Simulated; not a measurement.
# Bi_Al (−1) in a 72-atom cell of AlN (P6_3mc)

Wanted: the geometry of Bi_Al at charge −1 in AlN (P6_3mc), and the states that it brings. We take a cell of 72 host atoms with 1 Al taken out and 1 Bi put in.

Program: an electronic-structure code. Level of theory: plane-wave PAW DFT, r2SCAN and HSE06; relaxation and single points of a defect supercell at fixed charge in a uniform background. Results are calculated unless marked as measured.

## Step 1: The structure

The cell holds 72 atoms: 35 Al, 36 N and 1 Bi. Cell: a = 9.320 Å, b = 9.320 Å, c = 9.956 Å, α = 90.0°, β = 90.0°, γ = 120.0°. It derives from AlN (space group P6_3mc). Nearest the centre at fractional (0.444, 0.556, 0.500): Bi34 at 0.00 Å, N11 at 1.89 Å, N43 at 1.89 Å, N35 at 1.89 Å, N40 at 1.90 Å, Al9 at 3.07 Å, Al13 at 3.07 Å, Al41 at 3.07 Å. The cell carries charge −1.

Coordinates:

```xyz
72
Lattice="9.3196 0.0000 0.0000 -4.6598 8.0710 0.0000 0.0000 0.0000 9.9565" Properties=species:S:1:pos:R:3 pbc="T T T"
Al    1.5533    0.8968    2.4852
Al    0.0000    1.7936    4.9743
N     1.5533    0.8968    4.3848
N     0.0000    1.7936    1.8957
Al    1.5533    0.8968    7.4634
Al    0.0000    1.7936    9.9525
N     1.5533    0.8968    9.3631
N     0.0000    1.7936    6.8739
Al    0.0000    3.5871    2.4852
Al   -1.5533    4.4839    4.9743
N     0.0000    3.5871    4.3848
N    -1.5533    4.4839    1.8957
Al    0.0000    3.5871    7.4634
Al   -1.5533    4.4839    9.9525
N     0.0000    3.5871    9.3631
N    -1.5533    4.4839    6.8739
Al   -1.5533    6.2774    2.4852
Al   -3.1065    7.1742    4.9743
N    -1.5533    6.2774    4.3848
N    -3.1065    7.1742    1.8957
Al   -1.5533    6.2774    7.4634
Al   -3.1065    7.1742    9.9525
N    -1.5533    6.2774    9.3631
N    -3.1065    7.1742    6.8739
Al    4.6598    0.8968    2.4852
Al    3.1065    1.7936    4.9743
N     4.6598    0.8968    4.3848
N     3.1065    1.7936    1.8957
Al    4.6598    0.8968    7.4634
Al    3.1065    1.7936    9.9525
N     4.6598    0.8968    9.3631
N     3.1065    1.7936    6.8739
Al    3.1065    3.5871    2.4852
Bi    1.5533    4.4839    4.9743
N     3.1065    3.5871    4.3848
N     1.5533    4.4839    1.8957
Al    3.1065    3.5871    7.4634
Al    1.5533    4.4839    9.9525
N     3.1065    3.5871    9.3631
N     1.5533    4.4839    6.8739
Al    1.5533    6.2774    2.4852
Al    0.0000    7.1742    4.9743
N     1.5533    6.2774    4.3848
N     0.0000    7.1742    1.8957
Al    1.5533    6.2774    7.4634
Al    0.0000    7.1742    9.9525
N     1.5533    6.2774    9.3631
N     0.0000    7.1742    6.8739
Al    7.7663    0.8968    2.4852
Al    6.2130    1.7936    4.9743
N     7.7663    0.8968    4.3848
N     6.2130    1.7936    1.8957
Al    7.7663    0.8968    7.4634
Al    6.2130    1.7936    9.9525
N     7.7663    0.8968    9.3631
N     6.2130    1.7936    6.8739
Al    6.2130    3.5871    2.4852
Al    4.6598    4.4839    4.9743
N     6.2130    3.5871    4.3848
N     4.6598    4.4839    1.8957
Al    6.2130    3.5871    7.4634
Al    4.6598    4.4839    9.9525
N     6.2130    3.5871    9.3631
N     4.6598    4.4839    6.8739
Al    4.6598    6.2774    2.4852
Al    3.1065    7.1742    4.9743
N     4.6598    6.2774    4.3848
N     3.1065    7.1742    1.8957
Al    4.6598    6.2774    7.4634
Al    3.1065    7.1742    9.9525
N     4.6598    6.2774    9.3631
N     3.1065    7.1742    6.8739
```

Known beforehand: the electronic dielectric constant, (4.49, 4.49, 4.72), and the static one, (8.15, 8.15, 9.65), computed on the host (DFPT, PBEsol, on the r2SCAN cell), and a cell off the functional's own equilibrium shifts the ionic part.

The cell's shortest repeat is 9.3 Å.

The run is spin-polarised, with the moment locked to 1 μB.

## Step 2: Relaxing the atoms, r2SCAN

Random displacements of about 0.05 Å break the site symmetry at the start, so that the relaxation can reach a distorted minimum if there is one. Forces are taken at one point at (¼, ¼, ¼). The cell holds 1 electron more than the neutral one, with a uniform background that keeps it neutral on the whole. The electron count is odd, so at least one spin is unpaired; this run locks the moment at 1 μB.

qm1_M1.relax/input.yaml reads:

```yaml
crystal:
  lattice:
    - [3.10652185, 3.0e-08, 0.0]
    - [-1.55326095, 2.69032682, 0.0]
    - [0.0, 0.0, 4.97823886]
  atoms:
    - { symbol: Al, position: [0.666667, 0.333333, 0.499203] }
    - { symbol: Al, position: [0.333333, 0.666667, 0.999203] }
    - { symbol: "N", position: [0.666667, 0.333333, 0.880797] }
    - { symbol: "N", position: [0.333333, 0.666667, 0.380797] }
  supercell: [3, 3, 2]
  defects: [{ substitution: { at: 33, symbol: Bi } }]
total_charge: -1
basis:
  ecutwfc: 500
  xc_grid: 2
hamiltonian:
  xc: r2scan
  pseudopotentials: { kind: paw, paw: { folder: soft_1 } }
kpoints:
  mp_grid: { grid: [1, 1, 1], shift: [0.25, 0.25, 0.25] }
magnetization:
  spin_polarized: true
  initial_magnetization: 1
  spin_locking: { lock_magnetization: hard }
scf:
  occupations: { method: fixed }
  max_iter: 60
output:
  forces: true
  charged_corrections:
    epsilon: [4.49, 4.49, 4.72]
    static_epsilon: [8.15, 8.15, 9.65]
    defect_position: [0.444444, 0.555556, 0.499602]
relax:
  f_tol: 0.02
  max_steps: 60
  random_displacement: { amplitude: 0.05, seed: 1998 }
checkpoint:
  write: "../qm1_M1.relax.run"
  compress: false
  write_wavefunctions: true
  write_every: 100000
```

Started as:

```console
> dft run input.yaml --threads 8 --pin off --max-ram 18841MiB --backend cpu --events-out ev --progress --plain --runs-dir out
```

Numbers of over 12 decimals in the logs are rounded to 6 here.

The program printed:

```text
[... repeated set-up lines and file paths are left out, and long positions are rounded to six places ...]
Warning: This run holds its total moment fixed (magnetization.spin_locking.lock_magnetization: hard) and mixes its density by anderson or broyden (scf.mixing.algorithm, typed or taken by auto). [...]
Engine: dft, aarch64-unknown-linux-gnu
Pseudopotentials: kind: paw
Pseudopotential: Al, paw, valence charge 3, recommended cutoff 500 eV (meta_gga), soft_1/Al.paw
Pseudopotential: N, paw, valence charge 5, recommended cutoff 500 eV (meta_gga), soft_1/N.paw
Pseudopotential: Bi, paw, valence charge 15, recommended cutoff 500 eV (meta_gga), soft_1/Bi.paw
Functional definition: r2SCAN
  parameter k0 = 0.174
  parameter k1 = 0.065
  parameter a1 = 4.9479
  exchange = r2scan_x(k0 = k0, k1 = k1, a1 = a1)
  correlation = r2scan_c
Crystal: 72 atoms, lattice volume = 748.907 Å³
Basis set: ecut = 500 eV, 18913 PW (Γ), exchange–correlation on 144×144×150 points (8 copies of the dense FFT grid, shifted against one another)
Bands: 223, of which v1, the nominal top of the filled ones, is band 151 counted from 1 (150 counted from 0)
Symmetry: 1 space group operations
k-points: 1
Non-local potential: Al, projectors of the file, l = 0: 2, l = 1: 2, l = 2: 1
Non-local potential: N, projectors of the file, l = 0: 2, l = 1: 2, l = 2: 1
Non-local potential: Bi, projectors of the file, l = 0: 2, l = 1: 2, l = 2: 2, l = 3: 1
PAW form: soft (Blöchl's): semilocal exchange-correlation on the pseudo side does not see the compensation charge
PAW frozen core: Al, regenerated for the run's functional (the file was generated under x = pbe(κ = 0.804, μ = 0.219515), c = pbe(β = 0.066725))
PAW frozen core: N, regenerated for the run's functional (the file was generated under x = pbe(κ = 0.804, μ = 0.219515), c = pbe(β = 0.066725))
PAW frozen core: Bi, regenerated for the run's functional (the file was generated under x = pbe(κ = 0.804, μ = 0.219515), c = pbe(β = 0.066725))
PAW one-centre angular grid: Al, 302 points (default); XC on 160 Gauss nodes
PAW one-centre angular grid: N, 302 points (default); XC on 160 Gauss nodes
PAW one-centre angular grid: Bi, 590 points (default); XC on 160 Gauss nodes
Initial density: superposition of atomic densities (chi_scale 0.1, normalization cell, long waves kept (reshape's long-wave potential 0.04 eV rms))
Starting moments: Σ|m| = 1 μB on 72 of 72 sites
Initial wavefunctions: pseudopotential atomic-orbital guess
Functional: x = r2scan, c = r2scan; τ floored in thin density (d = 2e-4 eV/Å³)
SCF iter   1: F=—  HF=-45304.838965 eV  |F-HF|=—  |Δ(HF+E_count)|=         —  Δρ=6.67e-2 (↑6.67e-2 ↓6.67e-2)  dr2=1.63e2  dr2_τ=4.94e0  dr2_m=6.38e-3  M=1.000 μB ∫|m|=1.002 μB  β_m=1.20  ethr=3.10e-3  ⟨swp⟩=4.0  Hψ=1512  notcnv=0  defer=136
preconditioner: auto → Resta (q_TF=auto, 2.344 Å⁻¹)  ε∞=3.3  [insulator: Δε(μ)=0.458 eV  Ē_g=15.154 eV  n_scr=162 (ndim 8)  ℏωp=23.1 eV  f_vac=0.000  ε∞_Penn≈3.3]
spin=Collinear: Resta preconditioning applied to the charge; magnetization (m = ρ↑ − ρ↓) channel mixes plain (no charge-response kernel on spin).
SCF iter   2: F=—  HF=-45272.562283 eV  |F-HF|=—  |Δ(HF+E_count)|=    3.23e1  Δρ=3.45e-2 (↑3.44e-2 ↓3.45e-2)  dr2=4.38e1  dr2_τ=3.70e-1  dr2_m=2.57e-3  M=1.000 μB ∫|m|=1.063 μB  β_m=1.20  ethr=3.10e-3  ⟨swp⟩=3.0  Hψ=776  notcnv=0  defer=138  κ⁻¹=1.0e0(r=1)
SCF iter   3: F=—  HF=-45268.300043 eV  |F-HF|=—  |Δ(HF+E_count)|=    4.26e0  Δρ=1.75e-2 (↑1.75e-2 ↓1.73e-2)  dr2=5.48e0  dr2_τ=5.90e-2  dr2_m=3.97e-3  M=1.000 μB ∫|m|=1.099 μB  β_m=1.20  ethr=3.10e-3  ⟨swp⟩=2.5  Hψ=774  notcnv=0  defer=136  κ⁻¹=6.1e-2(r=2)
SCF iter   4: F=—  HF=-45268.906240 eV  |F-HF|=—  |Δ(HF+E_count)|=   6.06e-1  Δρ=1.17e-2 (↑1.17e-2 ↓1.16e-2)  dr2=2.04e0  dr2_τ=2.96e-2  dr2_m=9.94e-4  M=1.000 μB ∫|m|=1.127 μB  β_m=1.20  ethr=1.82e-3  ⟨swp⟩=2.0  Hψ=323  notcnv=0  defer=140  κ⁻¹=6.0e-3(r=3)
SCF iter   5: F=—  HF=-45269.083147 eV  |F-HF|=—  |Δ(HF+E_count)|=   1.77e-1  Δρ=1.68e-3 (↑1.47e-3 ↓1.68e-3)  dr2=6.09e-2  dr2_τ=1.30e-3  dr2_m=1.67e-3  M=1.000 μB ∫|m|=1.204 μB  β_m=1.20  ethr=6.76e-4  ⟨swp⟩=4.0  Hψ=618  notcnv=0  defer=140  κ⁻¹=2.7e-4(r=4)
SCF iter   6: F=—  HF=-45269.106933 eV  |F-HF|=—  |Δ(HF+E_count)|=   2.38e-2  Δρ=8.76e-4 (↑8.76e-4 ↓8.63e-4)  dr2=1.74e-2  dr2_τ=2.02e-4  dr2_m=2.57e-4  M=1.000 μB ∫|m|=1.122 μB  β_m=1.20  ethr=2.02e-5  ⟨swp⟩=3.0  Hψ=683  notcnv=0  defer=141  κ⁻¹=9.5e-5(r=5)
SCF iter   7: F=—  HF=-45269.109275 eV  |F-HF|=—  |Δ(HF+E_count)|=   2.34e-3  Δρ=4.90e-4 (↑4.79e-4 ↓4.90e-4)  dr2=4.96e-3  dr2_τ=5.63e-5  dr2_m=4.55e-5  M=1.000 μB ∫|m|=1.121 μB  β_m=1.20  ethr=5.78e-6  ⟨swp⟩=3.0  Hψ=578  notcnv=0  defer=141  κ⁻¹=3.4e-5(r=6)
SCF iter   8: F=—  HF=-45269.109935 eV  |F-HF|=—  |Δ(HF+E_count)|=   6.60e-4  Δρ=1.85e-4 (↑1.82e-4 ↓1.85e-4)  dr2=8.69e-4  dr2_τ=8.55e-6  dr2_m=1.53e-5  M=1.000 μB ∫|m|=1.127 μB  β_m=1.20  ethr=1.65e-6  ⟨swp⟩=2.0  Hψ=677  notcnv=0  defer=141  κ⁻¹=6.9e-6(r=7)
SCF iter   9: F=—  HF=-45269.110185 eV  |F-HF|=—  |Δ(HF+E_count)|=   2.50e-4  Δρ=8.51e-5 (↑8.48e-5 ↓8.51e-5)  dr2=2.34e-4  dr2_τ=1.62e-6  dr2_m=2.19e-6  M=1.000 μB ∫|m|=1.125 μB  β_m=1.20  ethr=2.89e-7  ⟨swp⟩=2.0  Hψ=612  notcnv=0  defer=141  κ⁻¹=1.5e-6(r=8)
SCF iter  10: F=—  HF=-45269.110223 eV  |F-HF|=—  |Δ(HF+E_count)|=   3.76e-5  Δρ=3.94e-5 (↑3.94e-5 ↓3.86e-5)  dr2=3.95e-5  dr2_τ=3.52e-7  dr2_m=1.69e-6  M=1.000 μB ∫|m|=1.124 μB  β_m=1.20  ethr=7.78e-8  ⟨swp⟩=2.5  Hψ=609  notcnv=0  defer=141  κ⁻¹=1.2e-6(r=8)
SCF iter  11: F=—  HF=-45269.110232 eV  |F-HF|=—  |Δ(HF+E_count)|=   9.71e-6  Δρ=1.89e-5 (↑1.89e-5 ↓1.85e-5)  dr2=8.12e-6  dr2_τ=1.00e-7  dr2_m=3.63e-7  M=1.000 μB ∫|m|=1.125 μB  β_m=1.20  ethr=3.32e-9  ⟨swp⟩=4.5  Hψ=1246  notcnv=0  κ⁻¹=2.8e-6(r=8)
SCF iter  12: F=—  HF=-45269.110234 eV  |F-HF|=—  |Δ(HF+E_count)|=   1.47e-6  Δρ=1.38e-5 (↑1.38e-5 ↓1.26e-5)  dr2=3.94e-6  dr2_τ=5.54e-8  dr2_m=7.40e-8  M=1.000 μB ∫|m|=1.125 μB  β_m=1.20  ethr=2.70e-9  ⟨swp⟩=4.0  Hψ=1059  notcnv=0  κ⁻¹=6.0e-7(r=8)
SCF iter  13: F=-45269.110233 eV  HF=-45269.110234 eV  |F-HF|=5.54e-7  |Δ(HF+E_count)|=   1.94e-7  Δρ=8.57e-6 (↑8.57e-6 ↓8.28e-6)  dr2=1.41e-6  dr2_τ=2.35e-8  dr2_m=2.13e-8  M=1.000 μB ∫|m|=1.125 μB  ethr=1.31e-9  ⟨swp⟩=4.0  Hψ=1058  notcnv=0
SCF 1 converged in 13 iterations: F = -45269.110233 eV  dr2 = 1.41e-6
  greatest PAW one-centre occupation: 0.989 electrons in one spin orbital (limit 2), on the Bi atom at site 33 (counted from 0), in its partial waves of l = 2
[...]
SCF iter   5: F=—  HF=-45280.062974 eV  |F-HF|=—  |Δ(HF+E_count)|=   5.77e-5  Δρ=2.73e-5 (↑2.57e-5 ↓2.73e-5)  dr2=1.34e-5  dr2_τ=1.53e-7  dr2_m=3.29e-7  M=1.000 μB ∫|m|=1.137 μB  β_m=1.20  ethr=4.35e-8  ⟨swp⟩=2.5  Hψ=620  notcnv=0  defer=130  κ⁻¹=1.1e-3(r=4)
SCF iter   6: F=—  HF=-45280.062453 eV  |F-HF|=—  |Δ(HF+E_count)|=   5.21e-4  Δρ=1.62e-5 (↑1.62e-5 ↓1.56e-5)  dr2=4.72e-6  dr2_τ=3.88e-8  dr2_m=7.59e-8  M=1.000 μB ∫|m|=1.137 μB  β_m=1.20  ethr=4.44e-9  ⟨swp⟩=2.0  Hψ=617  notcnv=0  defer=130  κ⁻¹=3.5e-4(r=5)
SCF iter   7: F=—  HF=-45280.062456 eV  |F-HF|=—  |Δ(HF+E_count)|=   2.84e-6  Δρ=6.53e-6 (↑6.53e-6 ↓6.34e-6)  dr2=8.31e-7  dr2_τ=9.19e-9  dr2_m=1.08e-8  M=1.000 μB ∫|m|=1.137 μB  β_m=1.20  ethr=1.57e-9  ⟨swp⟩=2.0  Hψ=617  notcnv=0  defer=130  κ⁻¹=7.9e-5(r=6)
SCF iter   8: F=—  HF=-45280.062456 eV  |F-HF|=—  |Δ(HF+E_count)|=   5.54e-7  Δρ=2.81e-6 (↑2.81e-6 ↓2.78e-6)  dr2=1.61e-7  dr2_τ=1.42e-9  dr2_m=8.45e-10  M=1.000 μB ∫|m|=1.137 μB  β_m=1.20  ethr=2.76e-10  ⟨swp⟩=2.0  Hψ=617  notcnv=0  defer=130  κ⁻¹=1.2e-5(r=7)
SCF iter   9: F=—  HF=-45280.062456 eV  |F-HF|=—  |Δ(HF+E_count)|=   6.74e-8  Δρ=1.43e-6 (↑1.43e-6 ↓1.35e-6)  dr2=3.35e-8  dr2_τ=3.50e-10  dr2_m=4.71e-10  M=1.000 μB ∫|m|=1.137 μB  β_m=1.20  ethr=3.32e-11  ⟨swp⟩=4.0  Hψ=1275  notcnv=0  κ⁻¹=2.6e-6(r=8)
SCF iter  10: F=-45280.062456 eV  HF=-45280.062456 eV  |F-HF|=1.99e-9  |Δ(HF+E_count)|=   2.21e-8  Δρ=5.91e-7 (↑5.89e-7 ↓5.91e-7)  dr2=6.33e-9  dr2_τ=6.49e-11  dr2_m=6.70e-11  M=1.000 μB ∫|m|=1.137 μB  ethr=1.11e-11  ⟨swp⟩=3.5  Hψ=1057  notcnv=0
SCF 12 converged in 10 iterations: F = -45280.062456 eV  dr2 = 6.33e-9
relax step  12: F+E_penalty+E_count = -45280.06245646 eV  Δ(F+E_penalty+E_count) = -3.277e-4 eV  max|allowed force component| = 1.118e-2 eV/Å  Δτ_max = 0.0091 Å  (10 SCF iters, accepted)
NSCF: frozen V_eff on 1 k-points
the band table was solved once a step of the walk had ended and its energy, with any forces and stress, was formed, with the checks that follow a solve (2424 applications of the Hamiltonian). They found nothing against the state; [...]
iter 1 solved again at ethr=2.11e-12 eV; its pass at ethr=3.10e-3 eV (dr2=6.35e-9 eV) is discarded
SCF iter   1: F=—  HF=-45280.062456 eV  |F-HF|=—  |Δ(HF+E_count)|=         —  Δρ=5.91e-7 (↑5.90e-7 ↓5.91e-7)  dr2=6.33e-9  dr2_τ=6.48e-11  dr2_m=6.71e-11  M=1.000 μB ∫|m|=1.137 μB  β_m=1.20  ethr=2.11e-12  ⟨swp⟩=3.0  Hψ=1529  notcnv=0
SCF iter   2: F=-45280.062456 eV  HF=-45280.062456 eV  |F-HF|=1.54e-9  |Δ(HF+E_count)|=   1.22e-9  Δρ=4.35e-7 (↑4.35e-7 ↓4.26e-7)  dr2=3.61e-9  dr2_τ=2.87e-11  dr2_m=6.78e-12  M=1.000 μB ∫|m|=1.137 μB  ethr=2.10e-12  ⟨swp⟩=2.0  Hψ=755  notcnv=0
SCF 13 converged in 2 iterations: F = -45280.062456 eV  dr2 = 3.61e-9
NSCF: frozen V_eff on 1 k-points
the band table was solved once a step of the walk had ended and its energy, with any forces and stress, was formed, with the checks that follow a solve (1577 applications of the Hamiltonian). They found nothing against the state; [...]
SCF converged after 2 iterations
Stability not checked: this state was not tested for a lower state beside it, because the mixer in use, unlike msr1, does not test its closes by its own steps (another_mixer; see scf.mixing.algorithm and scf.lower_state_search)
Magnetization: 1.0000 μB (151.0000 up, 150.0000 down)
Absolute magnetization: 1.1463 μB (∫|ρ↑−ρ↓|, with the PAW one-centre terms)
Spin contamination: 0.0058 ħ² per cell (⟨S²⟩ above its minimum at these occupations)
Per-site moments (μB) at R_I (Å): [(0.000203629, 0.772374), (0.00236878, 0.773309), (0.012752, 0.773712), [... 69 left out ...]
Free energy (F): -45280.062456 eV
Harris-Foulkes:  -45280.062456 eV  (|F-HF|=1.54e-9)
Internal energy: -45280.062456 eV  (E = F + TS)
E sigma→0 (E₀):  -45280.062456 eV
Fermi energy:    10.816008 (↑ 10.816008, ↓ 9.161489) eV
--- Per-component energies (eV) ---
  E_band       = 389.383295
  E_kinetic    = 5949.320273
  E_local      = -9024.252459  (includes V_loc(G=0)·N_el)
  E_nonlocal   = 1978.491786
  E_hartree    = 3409.387213
  E_xc         = -3590.842328
  E_vxc        = -4379.744799  (∫ρ·V_xc dr)
  E_paw        = -31995.538275  (= ΣΔE_a)
  E_vpaw       = -1188.634975  (= ΣTr[D̂ρ^β])
  E_aug_tail   = 0.000453  (compensation charges beyond the density's cutoff)
  E_vtau       = 235.428599  (kinetic-family band-sum trace: ∫τ·v_τ [+ j·A + Jᵃ·Aᵃ] dr)
  E_ewald      = -12004.336365
  E_core_change = -2.292755  (= ΣΔE_core)
  E_smearing   = -0.000000  (= −TS)
  E_closure    = 0.000000  (closes the sum)
  E_deformation_potential = -17.595920  (in the stress; not in F)
  Σ components = -45280.062456   (vs F -45280.062456, Δ=0.00e0)
--- Forces (eV/Å), atoms counted from 1 ---
  atom   1  Al    -0.00009310    -0.00140360     0.00177903
  atom   2  Al    -0.00071186    -0.00427916     0.00315555
  [... 6 atoms left out ...]
  atom   9  Al    -0.00287770     0.00197761    -0.00322407
  [... 1 atom left out ...]
  atom  11  N     -0.00148806     0.00281830    -0.00164746
  [... 1 atom left out ...]
  atom  13  Al    -0.00004043     0.00320407    -0.00131357
  [... 19 atoms left out ...]
  atom  33  Al     0.00186575     0.00218816    -0.00391049
  atom  34  Bi    -0.00050096     0.00661483     0.01152736
  atom  35  N      0.00053526     0.00193712    -0.00114914
  [... 4 atoms left out ...]
  atom  40  N     -0.00261292     0.00379094    -0.00618825
  atom  41  Al    -0.00004419     0.00082005     0.00466914
  [... 1 atom left out ...]
  atom  43  N      0.00455665     0.00600253     0.00052032
  [... 1 atom left out ...]
  atom  45  Al    -0.00283265    -0.00140689    -0.00280418
  [... 27 atoms left out ...]
  max |Σ_I F_I| component: 2.48e-2 eV/Å
--- Charged-cell corrections in eV (Makov–Payne, q = -1.000 e, ε = [8.150, 8.150, 9.650]) ---
  F (periodic)     = -45280.062456  (uncorrected; the corrections below are reported, never added to it)
  E_corr1          = +0.262777  (monopole, q²α_M/2ε̄L, of the cell on which ε is isotropic)
  F Makov-Payne    = -45279.799679  (F + E_corr1; no measured alignment; for a localised charge, not one spread in a band: unchecked)
  no potential alignment in this run, which stands beside a crystal: run the host's input off dft write-host-input, and read the two finished runs by dft place-levels (neither reads a slab, a wire or a sheet, whose cell leaves a vacuum)
--- Band table (eV) ---
  k-point 0 ↑: bands = ["-14.1598", "-14.1071", "-14.0003", "-13.9807", [... 215 left out ...] "18.4317", "18.4742", "18.6309", "18.7445"]
  k-point 0 ↓: bands = ["-14.1508", "-14.0954", "-13.9351", "-13.9104", [... 215 left out ...] "18.4526", "18.5100", "18.6568", "18.7775"]
--- Relaxed structure (12 steps of the walk, 11 accepted, 0 SCFs on fresh bases) ---
  F+E_penalty+E_count = -45280.06245646 eV   max|allowed force component| = 1.118e-2 eV/Å
  atoms:
    - { symbol: Al, position: [0.222292, 0.109770, 0.249009] }
    - { symbol: Al, position: [0.114361, 0.224901, 0.498907] }
    [... 6 atoms left out ...]
    - { symbol: Al, position: [0.221113, 0.444432, 0.235413] }
    [... 1 atom left out ...]
    - { symbol: N, position: [0.192462, 0.433539, 0.419873] }
    [... 1 atom left out ...]
    - { symbol: Al, position: [0.215067, 0.437352, 0.763913] }
    [... 19 atoms left out ...]
    - { symbol: Al, position: [0.558245, 0.443480, 0.234927] }
    - { symbol: Bi, position: [0.440346, 0.538474, 0.520576] }
    - { symbol: N, position: [0.575542, 0.430230, 0.419639] }
    [... 4 atoms left out ...]
    - { symbol: N, position: [0.444511, 0.552433, 0.766307] }
    - { symbol: Al, position: [0.557287, 0.780338, 0.237505] }
    [... 1 atom left out ...]
    - { symbol: N, position: [0.572191, 0.812466, 0.419176] }
    [... 1 atom left out ...]
    - { symbol: Al, position: [0.558757, 0.781291, 0.761072] }
    [... 27 atoms left out ...]
```

It took 2.8 min on 8 threads of Arm Neoverse V2, shared host; peak memory 2.8 GiB.

Relaxation path:

```csv
step,energy less that of the first step (eV),largest force component (eV/Å)
1,0.0000,12.4794
2,-6.7350,6.0913
3,-9.2781,4.5534
4,-10.6337,0.7235
5,-10.7664,1.1765
6,-10.9071,0.5213
7,-10.9309,0.3085
8,-10.9466,0.1043
9,-10.9513,0.0567
10,-10.9519,0.0458
11,-10.9487,0.1666
12,-10.9522,0.0112
```

Relaxation step 11 was tried and not accepted.

The atoms that moved most (Å, from the sites as typed, ahead of the random displacement, the mean shift of all atoms taken out):

```csv
atom,dx,dy,dz,length
N40,0.006,-0.018,0.758,0.759
N43,-0.015,0.288,-0.209,0.356
N35,0.244,-0.107,-0.204,0.335
N11,-0.235,-0.080,-0.202,0.320
Bi34,0.033,-0.130,0.211,0.250
Al38,0.000,0.002,-0.194,0.194
Al37,0.053,-0.049,0.157,0.173
N39,0.092,-0.054,0.123,0.163
```

The largest force component ends at 0.0112 eV/Å, within the tolerance of 0.02 eV/Å. The energy fell by 10.95 eV, counted from the randomly displaced start.

Neighbours of Bi34 at the end:

```csv
atom,distance (Å)
N35,2.210
N11,2.245
N43,2.431
N40,2.449
Al26,2.974
Al2,2.990
Al37,3.011
Al13,3.031
```

(Part 1 of 2 ends here.)

[Logs are printed without paths, hosts, clocks, repeated set-up lines and the standing remarks that a program may print on its own settings, such as how far it seeks lower states.]

[Hosts, paths, dates, database ids (printed as entryN), source tags and the programs' standing remarks are cut or masked in the printed files.]

[A defect's name tells the site on which it was built; relaxed atoms can leave that site.]

[For some hosts the program warned that the k-mesh of the response run may be too coarse for force constants and the static dielectric constant; such warnings are not shown here.]
